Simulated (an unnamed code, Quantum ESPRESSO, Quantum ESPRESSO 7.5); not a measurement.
## The work function of Cr(100), 7 layers, level by level

Wanted: work functions and the surface dipole of Cr(100), 7 layers at several levels, with their cost.

Calculated with Quantum ESPRESSO 7.5; plane-wave DFT, PBE, GBRV ultrasoft pseudopotentials (geometry and cross-check by the unnamed code with PAW datasets; geometry under PBE).

**Measured values to reproduce.**

“Anisotropic work function of elemental crystals” (2019, arxiv:1902.07811) quotes from earlier work for Cr (polycrystalline sample, no single face): work function, loosely compared (polycrystalline sample, no single face) 4.5 eV.

## 1. Set-up

The cell holds 7 atoms: 7 Cr. Its edges and angles: a = 2.880 Å, b = 2.880 Å, c = 24.640 Å, α = 90.0°, β = 90.0°, γ = 90.0°. It derives from Cr. Vacuum lies along c.

Structure file:

```cif
data_structure
_symmetry_space_group_name_H-M 'P 1'
_symmetry_Int_Tables_number 1
_cell_length_a 2.8800
_cell_length_b 2.8800
_cell_length_c 24.6400
_cell_angle_alpha 90.000
_cell_angle_beta 90.000
_cell_angle_gamma 90.000
_cell_volume 204.37
loop_
_atom_site_label
_atom_site_type_symbol
_atom_site_fract_x
_atom_site_fract_y
_atom_site_fract_z
_atom_site_occupancy
Cr1 Cr 0.00000 0.00000 0.32468 1
Cr2 Cr 0.50000 0.50000 0.38312 1
Cr3 Cr 0.00000 0.00000 0.44156 1
Cr4 Cr 0.50000 0.50000 0.50000 1
Cr5 Cr 0.00000 0.00000 0.55844 1
Cr6 Cr 0.50000 0.50000 0.61688 1
Cr7 Cr 0.00000 0.00000 0.67532 1
```

## 2. Relaxation with the unnamed code

The geometry comes first, from a plane-wave PAW code, so that the later runs on this slab share one structure.

input.yaml reads:

```yaml
crystal:
  lattice:
    - [2.88, 0.0, 0.0]
    - [0.0, 2.88, 0.0]
    - [0.0, 0.0, 24.64]
  atoms:
    - { symbol: Cr, position: [0.0, 0.0, 0.3246753247], spin: 2.0 }
    - { symbol: Cr, position: [0.5, 0.5, 0.3831168831], spin: -2.0 }
    - { symbol: Cr, position: [0.0, 0.0, 0.4415584416], spin: 2.0 }
    - { symbol: Cr, position: [0.5, 0.5, 0.5], spin: -2.0 }
    - { symbol: Cr, position: [0.0, 0.0, 0.5584415584], spin: 2.0 }
    - { symbol: Cr, position: [0.5, 0.5, 0.6168831169], spin: -2.0 }
    - { symbol: Cr, position: [0.0, 0.0, 0.6753246753], spin: 2.0 }
magnetization:
  spin_polarized: true
kpoints:
  mp_grid: { grid: [8, 8, 1] }
hamiltonian:
  xc: pbe
scf:
  occupations: { method: fermi_dirac, width: 0.1 }
  convergence: { dr2_threshold: 1.0e-08 }
efield:
  axis: 3
  dipole_correction: true
  ramp_position: 0.97
  ramp_width: 0.04
relax:
  f_tol: 0.01
  constraints: [{ sites: [2, 3, 4] }]
output:
  write_potential: true
  write_density: true
  volumetric_format: npy
```

On the command line:

```console
> dft run input.yaml --threads 8 --pin off --max-ram 16384MiB --backend cpu --events-out ev --progress --plain --runs-dir out
```

Numbers of over 12 decimals in the logs are rounded to 6 here.

The program printed:

```text
Engine: dft, aarch64-unknown-linux-gnu
Pseudopotentials: kind: paw
Pseudopotential: Cr, paw, valence charge 14, recommended cutoff 420 eV (normal), Cr.paw
Functional definition: PBE
  parameter kappa = 0.804
  parameter beta = 0.066725
  exchange = pbe_x(kappa = kappa, mu = beta*pi^2/3)
  correlation = pbe_c(beta = beta)
Crystal: 7 atoms, lattice volume = 204.374 Å³
Basis set: ecut = 420 eV, 4007 PW (Γ), exchange–correlation on 40×40×360 points (8 copies of the dense FFT grid, shifted against one another)
Bands: 68, of which v1, the nominal top of the filled ones, is band 49 counted from 1 (48 counted from 0)
Symmetry: 8 space group operations
k-points: 15 of 64
Non-local potential: Cr, projectors of the file, l = 0: 3, l = 1: 2, l = 2: 3, l = 3: 1
PAW form: soft (Blöchl's): semilocal exchange-correlation on the pseudo side does not see the compensation charge
PAW one-centre angular grid: Cr, 590 points (default); XC on 64 Gauss nodes
Initial density: superposition of atomic densities (neutral atoms: chi_scale 0, normalization atom)
Starting moments: Σ|m| = 14 μB on 7 of 7 sites
Initial wavefunctions: pseudopotential atomic-orbital guess
Functional: x = pbe(κ = 0.804, μ = 0.219515), c = pbe(β = 0.066725)
SCF iter   1: F=—  HF=-23654.645800 eV  |F-HF|=—  |Δ(HF+E_count)|=         —  Δρ=7.20e-2 (↑6.69e-2 ↓7.20e-2)  dr2=4.94e1  dr2_m=7.28e-1  M=2.519 μB ∫|m|=10.664 μB  β_m=1.00  ethr=3.10e-3  p=-0.000 e·Å  D=-3.88e-6 V/Å  ΔV_dip=0.00 eV  dr2_dipole=2.55e-9  V_vac-E_F(+/−)=6.36/6.36 eV  ⟨swp⟩=8.7  Hψ=9547  notcnv=0
Mixer restart at iter 1: flushing history
efield: sawtooth ramp at fractional position 0.9700 (set: `efield.ramp_position`, or a place that a band, a saddle search or an elastic batch's reference lends), width 0.0400; the density the first Hamiltonian is built on has a dipole p = -0.000 e·Å; the dipole correction subtracts the counter field D = -3.88e-6 V/Å, which shifts the + side's vacuum level by +0.00 eV against the − side's; the planar-averaged density in the ramp window peaks in size at 7.0e-6 e/Å³
preconditioner: auto → LDOS  [metal: Δε(μ)=0.038 eV  Ē_g=5.005 eV  σ=0.100 eV  W_gap=0.09  n_scr=54 (ndim 8)  ℏωp=16.8 eV  f_vac=0.513  D(μ)=4.23/eV (n_scr^D=14)]
spin=Collinear: LDOS preconditioning applied to the charge; magnetization (m = ρ↑ − ρ↓) channel mixes plain (no charge-response kernel on spin).
SCF iter   2: F=—  HF=-23641.674405 eV  |F-HF|=—  |Δ(HF+E_count)|=    1.30e1  Δρ=2.71e-2 (↑1.98e-2 ↓2.71e-2)  dr2=7.07e0  dr2_m=2.26e-1  M=2.734 μB ∫|m|=11.593 μB  β_m=0.34  ethr=3.10e-3  p=0.000 e·Å  D=4.51e-5 V/Å  ΔV_dip=-0.00 eV  dr2_dipole=1.79e-7  V_vac-E_F(+/−)=5.14/5.14 eV  ⟨swp⟩=3.0  Hψ=5390  notcnv=0  defer=9
density mixer auto → msr1: a metal under ldos (density of states about μ 2.24 of a free-electron gas's, 54 screened modes)
SCF iter   3: F=—  HF=-23640.611913 eV  |F-HF|=—  |Δ(HF+E_count)|=    1.06e0  Δρ=1.75e-2 (↑1.40e-2 ↓1.75e-2)  dr2=5.47e-1  dr2_m=3.15e-1  M=2.933 μB ∫|m|=11.889 μB  β_m=0.57  ethr=3.10e-3  p=0.000 e·Å  D=4.74e-5 V/Å  ΔV_dip=-0.00 eV  dr2_dipole=5.53e-7  V_vac-E_F(+/−)=4.37/4.37 eV  ⟨swp⟩=2.3  Hψ=3490  notcnv=0  defer=3
SCF iter   4: F=—  HF=-23640.793258 eV  |F-HF|=—  |Δ(HF+E_count)|=   1.81e-1  Δρ=7.01e-3 (↑6.93e-3 ↓7.01e-3)  dr2=2.77e-2  dr2_m=8.38e-2  M=3.265 μB ∫|m|=12.095 μB  β_m=0.79  ethr=5.58e-4  p=0.000 e·Å  D=5.50e-5 V/Å  ΔV_dip=-0.00 eV  dr2_dipole=1.93e-7  V_vac-E_F(+/−)=3.93/3.94 eV  ⟨swp⟩=3.2  Hψ=3605  notcnv=0
SCF iter   5: F=—  HF=-23641.150793 eV  |F-HF|=—  |Δ(HF+E_count)|=         —  Δρ=1.93e-2 (↑1.93e-2 ↓1.54e-2)  dr2=8.98e-2  dr2_m=5.48e-1  M=3.976 μB ∫|m|=13.266 μB  β_m=0.79  ethr=2.83e-5  p=0.000 e·Å  D=7.36e-6 V/Å  ΔV_dip=-0.00 eV  dr2_dipole=1.65e-7  V_vac-E_F(+/−)=3.80/3.80 eV  ⟨swp⟩=3.1  Hψ=4761  notcnv=0
SCF iter   6: F=—  HF=-23641.054246 eV  |F-HF|=—  |Δ(HF+E_count)|=   9.65e-2  Δρ=2.86e-3 (↑2.86e-3 ↓2.28e-3)  dr2=3.79e-2  dr2_m=4.30e-3  M=4.052 μB ∫|m|=13.459 μB  β_m=0.79  ethr=2.83e-5  p=-0.000 e·Å  D=-4.46e-5 V/Å  ΔV_dip=0.00 eV  dr2_dipole=1.18e-9  V_vac-E_F(+/−)=3.66/3.66 eV  ⟨swp⟩=2.8  Hψ=4359  notcnv=0
SCF iter   7: F=—  HF=-23641.056355 eV  |F-HF|=—  |Δ(HF+E_count)|=   2.11e-3  Δρ=3.36e-3 (↑3.31e-3 ↓3.36e-3)  dr2=2.37e-2  dr2_m=1.51e-2  M=4.034 μB ∫|m|=13.344 μB  β_m=0.68  ethr=2.83e-5  p=-0.000 e·Å  D=-6.39e-7 V/Å  ΔV_dip=0.00 eV  dr2_dipole=1.44e-8  V_vac-E_F(+/−)=3.71/3.71 eV  ⟨swp⟩=2.4  Hψ=4121  notcnv=0  defer=1
SCF iter   8: F=—  HF=-23641.048759 eV  |F-HF|=—  |Δ(HF+E_count)|=   7.60e-3  Δρ=1.41e-3 (↑1.41e-3 ↓1.28e-3)  dr2=9.32e-4  dr2_m=3.19e-3  M=4.033 μB ∫|m|=13.295 μB  β_m=0.81  ethr=2.42e-5  p=0.000 e·Å  D=4.32e-7 V/Å  ΔV_dip=-0.00 eV  dr2_dipole=3.54e-9  V_vac-E_F(+/−)=3.70/3.70 eV  ⟨swp⟩=2.6  Hψ=4029  notcnv=0  defer=2
SCF iter   9: F=—  HF=-23641.049017 eV  |F-HF|=—  |Δ(HF+E_count)|=   2.59e-4  Δρ=9.98e-4 (↑8.87e-4 ↓9.98e-4)  dr2=1.46e-3  dr2_m=1.27e-3  M=4.035 μB ∫|m|=13.271 μB  β_m=0.91  ethr=9.51e-7  p=0.000 e·Å  D=1.76e-6 V/Å  ΔV_dip=-0.00 eV  dr2_dipole=1.04e-10  V_vac-E_F(+/−)=3.68/3.68 eV  ⟨swp⟩=2.9  Hψ=3649  notcnv=0  defer=2
SCF iter  10: F=—  HF=-23641.048466 eV  |F-HF|=—  |Δ(HF+E_count)|=   5.51e-4  Δρ=4.52e-4 (↑4.52e-4 ↓2.67e-4)  dr2=4.90e-4  dr2_m=1.26e-4  M=4.042 μB ∫|m|=13.277 μB  β_m=0.69  ethr=9.51e-7  p=-0.000 e·Å  D=-1.11e-6 V/Å  ΔV_dip=0.00 eV  dr2_dipole=8.95e-10  V_vac-E_F(+/−)=3.67/3.67 eV  ⟨swp⟩=2.1  Hψ=3508  notcnv=0  defer=2
SCF iter  11: F=—  HF=-23641.048326 eV  |F-HF|=—  |Δ(HF+E_count)|=   1.40e-4  Δρ=9.32e-5 (↑7.11e-5 ↓9.32e-5)  dr2=2.25e-5  dr2_m=6.68e-6  M=4.040 μB ∫|m|=13.276 μB  β_m=0.62  ethr=5.00e-7  p=-0.000 e·Å  D=-4.76e-7 V/Å  ΔV_dip=0.00 eV  dr2_dipole=1.42e-10  V_vac-E_F(+/−)=3.67/3.67 eV  ⟨swp⟩=2.6  Hψ=3489  notcnv=0  defer=2
SCF iter  12: F=—  HF=-23641.048324 eV  |F-HF|=—  |Δ(HF+E_count)|=   1.96e-6  Δρ=1.75e-5 (↑1.75e-5 ↓1.28e-5)  dr2=1.09e-6  dr2_m=3.26e-7  M=4.040 μB ∫|m|=13.274 μB  β_m=0.74  ethr=2.30e-8  p=-0.000 e·Å  D=-4.39e-7 V/Å  ΔV_dip=0.00 eV  dr2_dipole=2.03e-11  V_vac-E_F(+/−)=3.67/3.67 eV  ⟨swp⟩=2.9  Hψ=3807  notcnv=0  defer=2
SCF iter  13: F=—  HF=-23641.048325 eV  |F-HF|=—  |Δ(HF+E_count)|=   1.10e-6  Δρ=7.07e-6 (↑3.01e-6 ↓7.07e-6)  dr2=3.75e-7  dr2_m=2.33e-8  M=4.040 μB ∫|m|=13.274 μB  β_m=0.70  ethr=1.11e-9  p=-0.000 e·Å  D=-7.36e-7 V/Å  ΔV_dip=0.00 eV  dr2_dipole=4.53e-12  V_vac-E_F(+/−)=3.67/3.67 eV  ⟨swp⟩=3.3  Hψ=3737  notcnv=0  defer=2
[...]
preconditioner: auto → LDOS  [metal: Δε(μ)=0.100 eV  Ē_g=4.040 eV  σ=0.100 eV  W_gap=0.25  n_scr=12 (ndim 8)  ℏωp=16.8 eV  f_vac=0.526  D(μ)=3.47/eV (n_scr^D=12)]
spin=Collinear: LDOS preconditioning applied to the charge; magnetization (m = ρ↑ − ρ↓) channel mixes plain (no charge-response kernel on spin).
SCF iter   2: F=—  HF=-23641.093992 eV  |F-HF|=—  |Δ(HF+E_count)|=         —  Δρ=1.84e-4 (↑1.84e-4 ↓1.76e-4)  dr2=1.19e-4  dr2_m=3.25e-5  M=3.858 μB ∫|m|=12.667 μB  β_m=0.30  ethr=2.54e-7  p=0.000 e·Å  D=2.09e-6 V/Å  ΔV_dip=-0.00 eV  dr2_dipole=1.22e-9  V_vac-E_F(+/−)=3.68/3.68 eV  ⟨swp⟩=2.0  Hψ=2992  notcnv=0  defer=3
Mixer restart at iter 2: flushing history
density mixer auto → msr1: a metal under ldos (density of states about μ 2.06 of a free-electron gas's, 54 screened modes)
SCF iter   3: F=—  HF=-23641.093963 eV  |F-HF|=—  |Δ(HF+E_count)|=   2.87e-5  Δρ=1.05e-4 (↑1.05e-4 ↓1.05e-4)  dr2=4.73e-5  dr2_m=8.23e-6  M=3.857 μB ∫|m|=12.664 μB  β_m=0.52  ethr=1.22e-7  p=0.000 e·Å  D=1.61e-6 V/Å  ΔV_dip=-0.00 eV  dr2_dipole=1.85e-9  V_vac-E_F(+/−)=3.68/3.68 eV  ⟨swp⟩=1.5  Hψ=2134  notcnv=0  defer=3
SCF iter   4: F=—  HF=-23641.093968 eV  |F-HF|=—  |Δ(HF+E_count)|=   4.34e-6  Δρ=2.93e-5 (↑2.93e-5 ↓2.73e-5)  dr2=1.43e-6  dr2_m=9.83e-7  M=3.856 μB ∫|m|=12.659 μB  β_m=0.60  ethr=4.83e-8  p=0.000 e·Å  D=1.73e-6 V/Å  ΔV_dip=-0.00 eV  dr2_dipole=7.20e-10  V_vac-E_F(+/−)=3.68/3.68 eV  ⟨swp⟩=2.1  Hψ=2870  notcnv=0  defer=3
SCF iter   5: F=—  HF=-23641.093970 eV  |F-HF|=—  |Δ(HF+E_count)|=   2.15e-6  Δρ=2.98e-5 (↑2.85e-5 ↓2.98e-5)  dr2=1.08e-6  dr2_m=1.40e-6  M=3.856 μB ∫|m|=12.657 μB  β_m=0.75  ethr=1.45e-9  p=0.000 e·Å  D=2.32e-6 V/Å  ΔV_dip=-0.00 eV  dr2_dipole=1.16e-10  V_vac-E_F(+/−)=3.68/3.68 eV  ⟨swp⟩=3.6  Hψ=4290  notcnv=0  defer=3
SCF iter   6: F=—  HF=-23641.093972 eV  |F-HF|=—  |Δ(HF+E_count)|=   1.85e-6  Δρ=1.33e-5 (↑1.33e-5 ↓1.11e-5)  dr2=1.34e-7  dr2_m=2.56e-7  M=3.855 μB ∫|m|=12.656 μB  β_m=0.81  ethr=1.10e-9  p=0.000 e·Å  D=3.02e-6 V/Å  ΔV_dip=-0.00 eV  dr2_dipole=7.74e-13  V_vac-E_F(+/−)=3.68/3.68 eV  ⟨swp⟩=2.1  Hψ=3206  notcnv=0  defer=3
SCF iter   7: F=—  HF=-23641.093972 eV  |F-HF|=—  |Δ(HF+E_count)|=   1.65e-7  Δρ=6.98e-6 (↑6.98e-6 ↓6.12e-6)  dr2=9.74e-8  dr2_m=6.23e-8  M=3.855 μB ∫|m|=12.655 μB  β_m=0.78  ethr=1.36e-10  p=0.000 e·Å  D=3.33e-6 V/Å  ΔV_dip=-0.00 eV  dr2_dipole=1.38e-13  V_vac-E_F(+/−)=3.68/3.68 eV  ⟨swp⟩=3.1  Hψ=3988  notcnv=0  defer=3
SCF iter   8: F=—  HF=-23641.093972 eV  |F-HF|=—  |Δ(HF+E_count)|=   1.79e-8  Δρ=3.03e-6 (↑2.75e-6 ↓3.03e-6)  dr2=1.03e-8  dr2_m=1.28e-8  M=3.855 μB ∫|m|=12.655 μB  β_m=0.79  ethr=9.94e-11  p=0.000 e·Å  D=3.32e-6 V/Å  ΔV_dip=-0.00 eV  dr2_dipole=4.96e-14  V_vac-E_F(+/−)=3.68/3.68 eV  ⟨swp⟩=2.6  Hψ=3908  notcnv=0  defer=3
SCF iter   9: F=—  HF=-23641.093972 eV  |F-HF|=—  |Δ(HF+E_count)|=  1.09e-10  Δρ=1.31e-6 (↑1.24e-6 ↓1.31e-6)  dr2=3.17e-9  dr2_m=2.27e-9  M=3.855 μB ∫|m|=12.655 μB  β_m=0.72  ethr=1.05e-11  p=0.000 e·Å  D=3.34e-6 V/Å  ΔV_dip=-0.00 eV  dr2_dipole=6.16e-14  V_vac-E_F(+/−)=3.68/3.68 eV  ⟨swp⟩=2.8  Hψ=4182  notcnv=0  defer=3
SCF iter  10: F=-23641.093972 eV  HF=-23641.093972 eV  |F-HF|=7.49e-10  |Δ(HF+E_count)|=   1.16e-9  Δρ=4.77e-7 (↑4.77e-7 ↓2.23e-7)  dr2=1.10e-9  dr2_m=7.32e-11  M=3.855 μB ∫|m|=12.655 μB  ethr=3.24e-12  p=0.000 e·Å  D=3.34e-6 V/Å  ΔV_dip=-0.00 eV  dr2_dipole=5.55e-14  V_vac-E_F(+/−)=3.68/3.68 eV  ⟨swp⟩=6.0  Hψ=10970  notcnv=0
SCF 5 converged in 10 iterations: F = -23641.093972 eV  dr2 = 1.10e-9
relax step   5: F+E_penalty+E_count = -23641.09397177 eV  Δ(F+E_penalty+E_count) = -1.061e-4 eV  max|allowed force component| = 2.582e-4 eV/Å  Δτ_max = 0.0042 Å  (10 SCF iters, accepted)
NSCF: frozen V_eff on 15 k-points
the band table was solved once a step of the walk had ended and its energy, with any forces and stress, was formed, with the checks that follow a solve (8465 applications of the Hamiltonian). They found nothing against the state; the energy, forces and stress were not computed again (output.eigenvalues in the input reference)
WARN: The output density's exchange-correlation potential varies sharply where the density is thin. Do not read a vacuum level from v_tot or v_xc, or from such a field of the output density. On a cell that repeats whose density bears no net charge and no dipole along the vacuum's axis use v_es (v_loc + v_h of the components); under efield.dipole_correction with no amplitude use v_es + v_field, which holds any externa [...]
SCF converged after 10 iterations
Magnetization: 3.8554 μB (50.9277 up, 47.0723 down)
Absolute magnetization: 12.6546 μB (∫|ρ↑−ρ↓|, with the PAW one-centre terms)
Spin contamination: 2.2660 ħ² per cell (⟨S²⟩ above its minimum at these occupations)
Per-site moments (μB) at R_I (Å): [(2.391113, 1.006353), (-1.413720, 1.006353), (1.238273, 1.028838), (-1.200164, 1.028838), (1.238273, 1.028838), (-1.413720, 1.006353), (2.391113, 1.006353)]
Free energy (F): -23641.093972 eV
Harris-Foulkes:  -23641.093972 eV  (|F-HF|=7.49e-10)
Internal energy: -23640.969851 eV  (E = F + TS)
E sigma→0 (E₀):  -23641.031911 eV
Entropy (-TS):   -0.124121 eV (-17.732 meV/atom)
Fermi energy:    5.615523 eV
Dipole field:    D = 0.000004 V/Å  (p = 0.000004 e·Å, saw-weighted, corrected)
Work function:   Φ+ = 3.6774 eV   Φ− = 3.6775 eV
Levels:          The Fermi level and band energies are counted from a zero that moves with the ramp; work functions are not
--- Per-component energies (eV) ---
  E_band       = -2343.285589
  E_kinetic    = 2397.942610
  E_local      = -160950.969029  (includes V_loc(G=0)·N_el)
  E_nonlocal   = 561.937427
  E_hartree    = 79289.879999
  E_xc         = -975.192290
  E_vxc        = -1243.593947  (∫ρ·V_xc dr)
  E_paw        = -8373.151543  (= ΣΔE_a)
  E_vpaw       = -1688.370183  (= ΣTr[D̂ρ^β])
  E_aug_tail   = 0.002583  (compensation charges beyond the density's cutoff)
  E_efield     = 0.000000  (sawtooth field / dipole correction)
  E_vefield    = -0.000088  (∫n·V_field dr)
  E_ewald      = 64408.580391
  E_smearing   = -0.124121  (= −TS)
  E_closure    = -0.000000  (closes the sum)
  Σ components = -23641.093972   (vs F -23641.093972, Δ=0.00e0)
--- Forces (eV/Å), atoms counted from 1 ---
  atom   1  Cr     0.00000000     0.00000000    -0.00025817
  atom   2  Cr     0.00000000     0.00000000    -0.00016055
  atom   3  Cr    -0.00000000     0.00000000     0.25019178
  atom   4  Cr     0.00000000     0.00000000     0.00000064
  atom   5  Cr     0.00000000     0.00000000    -0.25019052
  atom   6  Cr     0.00000000     0.00000000     0.00015917
  atom   7  Cr     0.00000000     0.00000000     0.00025756
  max |Σ_I F_I| component: 7.78e-8 eV/Å
--- Band table (eV; the first three rows and the last of 30) ---
  k-point 0 ↑: bands = [... 45 lower, 4.7064, 4.7064, 4.7211, 4.7211, 4.8058, 4.9801, 5.2512, 5.3439, ... 15 higher]
  k-point 1 ↑: bands = [... 45 lower, 4.6742, 4.7087, 4.8963, 5.0710, 5.1323, 5.1609, 5.2268, 5.3655, ... 15 higher]
  k-point 2 ↑: bands = [... 45 lower, 4.4741, 4.6365, 4.7245, 4.7694, 5.2009, 5.3371, 5.7218, 5.7841, ... 15 higher]
  k-point 14 ↓: bands = [... 45 lower, 5.7759, 5.7759, 6.5677, 6.5701, 6.7033, 6.7651, 6.7730, 6.7997, ... 15 higher]
--- Relaxed structure (5 steps of the walk, 5 accepted, 0 SCFs on fresh bases) ---
  F+E_penalty+E_count = -23641.09397177 eV   max|allowed force component| = 2.582e-4 eV/Å
  atoms:
    - { symbol: Cr, position: [0, 0.0, 0.327255] }
    - { symbol: Cr, position: [0.5, 0.5, 0.381775] }
    - { symbol: Cr, position: [0.0, 0.0, 0.441558] }
    - { symbol: Cr, position: [0.5, 0.5, 0.5] }
    - { symbol: Cr, position: [0.0, 0.0, 0.5584415584] }
    - { symbol: Cr, position: [0.5, 0.5, 0.618225] }
    - { symbol: Cr, position: [0, 0.0, 0.672745] }
```

Wall time 37 s (8 threads of Arm Neoverse V2, shared host); peak memory 0.99 GiB.

Step by step:

| step | energy less that of the first step (eV) | largest force component (eV/Å) |
| --- | --- | --- |
| 1 | 0.0000 | 0.4698 |
| 2 | -0.0299 | 0.3298 |
| 3 | -0.0445 | 0.0998 |
| 4 | -0.0455 | 0.0173 |
| 5 | -0.0456 | 0.0003 |

Forces are held to the 8 operations that the run works with; a distortion that breaks them can't arise in this run.

The atoms that moved most (Å):

| atom | dx | dy | dz | length |
| --- | --- | --- | --- | --- |
| Cr1 | 0.000 | 0.000 | 0.064 | 0.064 |
| Cr7 | 0.000 | 0.000 | -0.064 | 0.064 |
| Cr6 | 0.000 | 0.000 | 0.033 | 0.033 |
| Cr2 | 0.000 | 0.000 | -0.033 | 0.033 |

The relaxation lowers the energy by 7 meV an atom. Held were the atoms numbered 3, 4 and 5; the forces quoted are those on the free ones.

This step gave:

* free energy: -23641.0940 eV
* energy at zero smearing: -23641.0319 eV
* smearing term TS: 0.1241 eV
* Fermi energy: 5.616 eV
* magnetization: 3.855 μB
* absolute magnetization: 12.65 μB
* site moments: 2.391, -1.414, 1.238, -1.200, 1.238, -1.414, 2.391 μB
* symmetry operations: 8
* work function of the upper face: 3.677 eV
* work function of the lower face: 3.678 eV
* dipole along the normal: 4.13e-6 e·Å

(Part 1 of 7 ends here.)

[Logs are printed without paths, hosts, clocks, repeated set-up lines and the standing remarks that a program may print on its own settings, such as how far it seeks lower states.]

[Hosts, paths, dates, database ids (printed as entryN), source tags and the programs' standing remarks are cut or masked in the printed files.]

[Maps of the electrostatic potential energy from the unnamed code leave out the sawtooth potential of an applied field or a dipole correction, so their vacuum need not be flat; planar profiles and work functions include it.]
